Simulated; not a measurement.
# The vacancy V_O in SrO (Fm-3m) at charge 0, part 2 of 2

How does the lattice of SrO (Fm-3m) respond to V_O at charge 0, and which states lie at the filling edge? The model is a cell of 64 host atoms with 1 O taken out.

Plane-wave PAW DFT, r2SCAN; relaxation and single points of a defect supercell.

So far: The structure; Relaxation, r2SCAN.

## (3) Single point

Level of this step: plane-wave PAW DFT, r2SCAN; single point of a neutral defect supercell on the structure relaxed with r2SCAN; PAW set soft_1.

The relaxed structure is kept and the sampling changed to a 2×2×2 shifted mesh. This run also reports how far each state near the gap is spread.

The sampling is now a 2×2×2 shifted mesh.

Input file q0.point/input.yaml:

```yaml
crystal:
  checkpoint: "../q0.relax.run"
  host: checkpoint
basis:
  ecutwfc: 500
  xc_grid: 2
hamiltonian:
  xc: r2scan
  pseudopotentials: { kind: paw, paw: { folder: soft_1 } }
kpoints:
  mp_grid: { grid: [2, 2, 2], shift: [0.5, 0.5, 0.5] }
scf:
  occupations: { method: fermi_dirac, width: 0.01 }
  max_iter: 60
output:
  forces: true
  eigenvalues: true
  charged_corrections:
    epsilon: 3.86
    static_epsilon: 21.43
    defect_position: [0.5, 0.5, 0.5]
  eigenstates: { localisation: true }
  populations: true
  band_densities: [{ bands: [v1, v1] }, { bands: [c1, c1] }]
  write_density: true
  write_potential: true
  volumetric_format: npy
  elf: true
checkpoint:
  read: "../q0.relax.run"
  write: "../q0.point.run"
  compress: false
  write_wavefunctions: false
  write_every: 100000
```

On the command line:

```console
$ dft run input.yaml --threads 4 --pin off --max-ram 15073MiB --backend cpu --events-out ev --progress --plain --runs-dir out
```

Numbers of over 12 decimals in the logs are rounded to 6 here.

Output:

```text
[...]
crystal.checkpoint: the structure is that of <dir>, a `relax` run, at its step 5: its result, under r2scan at a charge of 0 e; 63 atoms read, 0 with a starting moment; crystal.structure_sha256 for this input is
[...]
Crystal: 63 atoms, lattice volume = 1099.279 Å³
Basis set: ecut = 500 eV, 28017 PW (Γ), exchange–correlation on 160×160×160 points (8 copies of the dense FFT grid, shifted against one another)
Bands: 316, of which v1, the nominal top of the filled ones, is band 253 counted from 1 (252 counted from 0)
Symmetry: 1 space group operations
[...]
k-points: 4 of 8 (time reversal used)
[...]
Stability of the state it starts from, as read at its close in the unpolarized treatment: not read negative (Ritz values of 1 − χ₀K, real part plus size of imaginary part, from 0.99 to 1.6, by its mixing steps under no symmetry)
[...]
SCF iter   5: F=-131493.431900 eV  HF=-131493.431900 eV  |F-HF|=9.31e-10  |Δ(HF+E_count)|=   1.62e-8  Δρ=9.72e-7  dr2=6.55e-9  dr2_τ=7.93e-10  ethr=1.98e-11  ⟨swp⟩=25.2  Hψ=11386  notcnv=0
SCF 1 converged in 5 iterations: F = -131493.431900 eV  dr2 = 6.55e-9
[...]
SCF converged after 5 iterations
Free energy (F): -131493.431900 eV
[...]
Internal energy: -131493.431900 eV  (E = F + TS)
E sigma→0 (E₀):  -131493.431900 eV
Fermi energy:    11.180733 eV
[...]
--- Forces (eV/Å), atoms counted from 1 ---
  atom   1  Sr     0.00172869    -0.00091103    -0.00025703
  atom   2  Sr     0.00156566    -0.00068171    -0.00050375
  [... 24 atoms left out ...]
  atom  27  Sr     0.00119234     0.00650559     0.00686488
  [... 3 atoms left out ...]
  atom  31  O     -0.00191128    -0.00101959     0.00287970
  atom  32  O     -0.00224144     0.00274916    -0.00035969
  [... 9 atoms left out ...]
  atom  42  Sr     0.01018891    -0.00143028     0.00684147
  [... 6 atoms left out ...]
  atom  49  Sr     0.00902163     0.00681113    -0.00090777
  [... 4 atoms left out ...]
  atom  54  O      0.00185463     0.00178355    -0.00339885
  [... 2 atoms left out ...]
  atom  57  Sr    -0.00593979    -0.00957336    -0.00023550
  atom  58  Sr    -0.00622791    -0.00086194    -0.00901903
  atom  59  Sr     0.00189327    -0.00959514    -0.00808688
  [... 1 atom left out ...]
  atom  61  O      0.00095985    -0.00282947    -0.00249955
  [... 2 atoms left out ...]
  max |Σ_I F_I| component: 9.68e-2 eV/Å
--- Band table (eV) ---
[...]
[... further k-points left out ...]
--- Löwdin populations: 63 sites ---
  site symbol       q [e]
     0     Sr      8.3350
     1     Sr      8.3350
  [... 24 atoms left out ...]
    26     Sr      8.4870
  [... 3 atoms left out ...]
    30      O      7.3834
    31      O      7.3834
  [... 9 atoms left out ...]
    41     Sr      8.4870
  [... 6 atoms left out ...]
    48     Sr      8.4870
  [... 4 atoms left out ...]
    53      O      7.3834
  [... 2 atoms left out ...]
    56     Sr      8.4870
    57     Sr      8.4870
    58     Sr      8.4870
  [... 1 atom left out ...]
    60      O      7.3835
  [... 2 atoms left out ...]
  spilling = 0.018979 (of n_electrons = 506.000000)
--- Band densities, each state counted as filled ---
  window                                       electrons  max residual (eV)  cut levels
  bands: [v1, v1]                               2.000000             2.0e-9           0
  bands: [c1, c1]                               2.000000             1.6e-4           0
```

Run time: 2.8 min. Hardware: 4 threads of Arm Neoverse V2, shared host; peak memory 7.4 GiB; 11 min of CPU time.

Under r2SCAN at a 2×2×2 shifted mesh the largest force component on this structure is 0.01 eV/Å.

From eigenstates.tsv, first k-point; energies on the run's zero. The participation number counts the atoms that a state is spread over, of 63; bands count from 0.

| spin | band | energy (eV) | occupation | participation | largest share on | share |
| --- | --- | --- | --- | --- | --- | --- |
| both | 247 | 7.188 | 2.00 | 27.2 | O39 | 0.06 |
| both | 248 | 7.188 | 2.00 | 27.2 | O40 | 0.06 |
| both | 249 | 7.224 | 2.00 | 28.2 | O39 | 0.04 |
| both | 250 | 7.258 | 2.00 | 27.1 | O14 | 0.05 |
| both | 251 | 7.258 | 2.00 | 27.1 | O40 | 0.05 |
| both | 252 | 10.661 | 2.00 | 8.5 | Sr27 | 0.14 |
| both | 253 | 11.701 | 0.00 | 57.2 | Sr27 | 0.03 |
| both | 254 | 11.728 | 0.00 | 58.3 | Sr27 | 0.02 |
| both | 255 | 11.728 | 0.00 | 58.3 | Sr42 | 0.02 |
| both | 256 | 12.245 | 0.00 | 55.7 | Sr27 | 0.03 |
| both | 257 | 12.257 | 0.00 | 56.7 | Sr10 | 0.02 |

Under r2SCAN at the first k-point of a 2×2×2 shifted mesh, the highest filled state is spread over 8 of 63 atoms, and the lowest empty one, 1.04 eV above it, is spread over 57 of 63 atoms.

Valence electrons by atom (Löwdin), nearest atoms first, with the excess over far atoms of the same element, which can also hold differences between inequivalent host sites (the log counts sites from 0):

| atom | distance from the centre (Å) | electrons | excess |
| --- | --- | --- | --- |
| Sr27 | 2.64 | 8.487 | 0.153 |
| Sr58 | 2.65 | 8.487 | 0.153 |
| Sr57 | 2.65 | 8.487 | 0.153 |
| Sr49 | 2.65 | 8.487 | 0.153 |
| Sr42 | 2.65 | 8.487 | 0.153 |
| Sr59 | 2.66 | 8.487 | 0.153 |
| O32 | 3.66 | 7.383 | 0.007 |
| O31 | 3.66 | 7.383 | 0.007 |

Smooth density of the highest filled band in the ac plane at fractional y = 0.500, through the centre, with atoms of Sr and O within 0.45 Å of it.

Ten steps, logarithmic in the rise over the least value, from '0' (0.00 Å⁻³) to '9' (0.11 Å⁻³), each cell a mean:
```
10000000000014763000000000000
00000000000013442000000000000
00000000000113332100000000000
00000110000125664200001110000
00001122000015763000012210000
00000134420134554201344210000
00000025520036765200354000000
00000012102344444431021000000
00000000025677777764100000000
00012102236789998875122011100
23224525537899999985364453233
77435766637899999985474774357
56335756637899999985464664246
11123314436899999875243132111
00011001035788888764111011000
00000000014566666553000000000
00000014301223443210243000000
00000025520146775300464100000
00001233210013542100223310000
00001121000025774100001110000
00000110000124553100000100000
00000000000012322100000000000
00000000000014652000000000000
10000000000004762000000000001
```
Columns run along a (10.3 Å), rows up along c (10.3 Å). Atoms in or near the plane, at fractional coordinates: Sr at (0.00, 0.25), Sr at (0.25, 0.00), O at (0.00, 0.00), O at (0.25, 0.25), Sr at (0.00, 0.75), Sr at (0.24, 0.50), O at (0.00, 0.50), O at (0.25, 0.75), Sr at (0.50, 0.24), Sr at (0.75, 0.00), O at (0.50, 0.00), O at (0.75, 0.25), Sr at (0.50, 0.76), Sr at (0.76, 0.50) and more.

Smooth density of the lowest empty band in the ac plane at fractional y = 0.500, through the centre, with atoms of Sr and O within 0.45 Å of it.

Values in units of 1e-3 Å⁻³, 13 rows by 16 columns, each cell a mean:
```
2.0 0.8 1.7 2.3 1.4 2.3 0.8 0.9 1.1 0.7 1.6 2.5 1.2 2.3 0.9 1.4
0.6 1.9 2.1 1.1 0.5 1.9 2.1 1.3 0.8 2.0 2.1 1.0 0.5 2.0 2.1 1.1
1.3 2.3 0.9 0.4 0.3 0.6 1.5 2.5 1.8 2.0 0.8 0.3 0.4 0.7 1.6 2.4
1.0 1.6 0.5 0.3 0.6 0.3 1.2 2.2 1.4 1.8 0.5 0.3 0.5 0.3 1.1 1.8
0.8 2.3 1.8 0.6 0.4 1.6 2.4 1.6 0.9 2.4 2.0 0.8 0.3 1.5 2.2 1.5
0.7 1.0 2.3 2.2 1.9 2.6 1.6 0.7 0.5 1.3 2.2 2.8 1.2 2.9 1.3 0.7
2.2 0.5 1.3 1.6 1.2 1.0 0.7 0.3 0.1 0.6 0.8 1.7 0.8 1.9 0.5 1.4
0.5 1.3 2.4 1.8 1.5 2.6 1.9 0.9 0.6 1.6 2.4 2.3 0.9 2.7 1.6 0.7
1.1 2.6 1.5 0.5 0.3 1.3 2.4 2.0 1.1 2.6 1.6 0.5 0.2 1.2 2.3 2.1
0.6 1.0 0.3 0.3 0.7 0.2 0.7 1.6 1.0 1.2 0.3 0.3 0.7 0.2 0.6 1.2
1.5 2.7 1.3 0.5 0.2 0.9 2.0 2.9 2.2 2.6 1.1 0.4 0.3 1.0 2.1 2.6
0.5 1.5 2.3 1.5 0.8 2.3 1.9 0.9 0.6 1.6 2.2 1.5 0.7 2.3 1.8 0.8
3.1 0.6 1.1 1.7 1.0 1.6 0.5 1.2 1.8 0.5 1.0 1.8 0.9 1.6 0.6 2.0
```
Columns run along a (10.3 Å), rows up along c (10.3 Å). Atoms in or near the plane, at fractional coordinates: Sr at (0.00, 0.25), Sr at (0.25, 0.00), O at (0.00, 0.00), O at (0.25, 0.25), Sr at (0.00, 0.75), Sr at (0.24, 0.50), O at (0.00, 0.50), O at (0.25, 0.75), Sr at (0.50, 0.24), Sr at (0.75, 0.00), O at (0.50, 0.00), O at (0.75, 0.25), Sr at (0.50, 0.76), Sr at (0.76, 0.50) and more.

Electrostatic potential energy in the ac plane at fractional y = 0.500, through the centre, with atoms of Sr and O within 0.45 Å of it. With pseudopotentials it is smooth inside the atoms' cores, unlike the true potential.

Ten even steps from '0' (-139 eV) to '9' (13 eV), each cell a mean:
```
78999720279998779998510489997
99999976799999999999877899999
99999999999999999999999999999
89999999999999889999999999998
36899988899985237999988999974
02799976799972004899876899850
03899977799984126999877899962
78999999999998788999999999987
99999999999999999999999999999
99999998999999999999988999999
89999853689999999999743689998
67999500179999999998500279987
78999610379999999999610389997
99999876799999999999876899999
99999999999999999999999999999
89999999999999999999999999999
46899988899997558999988999985
02799976799973005899876899850
03799977799983005899877899961
68999999999997568999999999987
99999999999999999999999999999
99999998999999999999988999999
89999853589999889999744699998
67999610169997678998400389987
```
Columns run along a (10.3 Å; values clipped at the 3rd and 97th percentile), rows up along c (10.3 Å). Atoms in or near the plane, at fractional coordinates: Sr at (0.00, 0.25), Sr at (0.25, 0.00), O at (0.00, 0.00), O at (0.25, 0.25), Sr at (0.00, 0.75), Sr at (0.24, 0.50), O at (0.00, 0.50), O at (0.25, 0.75), Sr at (0.50, 0.24), Sr at (0.75, 0.00), O at (0.50, 0.00), O at (0.75, 0.25), Sr at (0.50, 0.76), Sr at (0.76, 0.50) and more.

## (4) Summary of results

| Property | Result |
| --- | --- |
| charge | 0 |
| total moment | none, the run has no spin polarisation |
| energy gained in the first finished relaxation of this state as set up | 0.62 eV, from the randomly displaced start |
| largest displacement from the ideal sites | 0.07 Å |
| atoms nearest to the centre | Sr 2.64, Sr 2.65, Sr 2.65, Sr 2.65, Sr 2.65, Sr 2.66 Å |
| highest filled state at the first k-point | spread over 8 of 63 atoms |
| lowest empty state at the first k-point | 1.04 eV above it, spread over 57 of 63 atoms |

In words: At charge 0 the cell relaxes by 0.62 eV from its start (a figure that depends in part on that start) in its first finished relaxation; after the last one (r2SCAN) atoms stand up to 0.07 Å from the ideal sites; at the first k-point the highest filled state is spread over 8 of 63 atoms and the lowest empty one lies 1.04 eV above it. place-levels (r2SCAN) holds charge 0 at 0 μB, and puts (+1/0) at 3.26 eV and (0/−1) at 3.82 eV (with band filling) above the valence top, with a gap of 3.80 eV. The energy fell by 0.618 eV from the randomly displaced start; against the sites as typed, Sr27 ends farthest off, by 0.07 Å, once the mean shift is taken out. What this leaves open: r2SCAN makes the gap too small and tends to spread out bound carriers.

[Logs are printed without paths, hosts, clocks, repeated set-up lines and the standing remarks that a program may print on its own settings, such as how far it seeks lower states.]

[Hosts, paths, dates, database ids (printed as entryN), source tags and the programs' standing remarks are cut or masked in the printed files.]

[A defect's name tells the site on which it was built; relaxed atoms can leave that site.]

[For some hosts the program warned that the k-mesh of the response run may be too coarse for force constants and the static dielectric constant; such warnings are not shown here.]
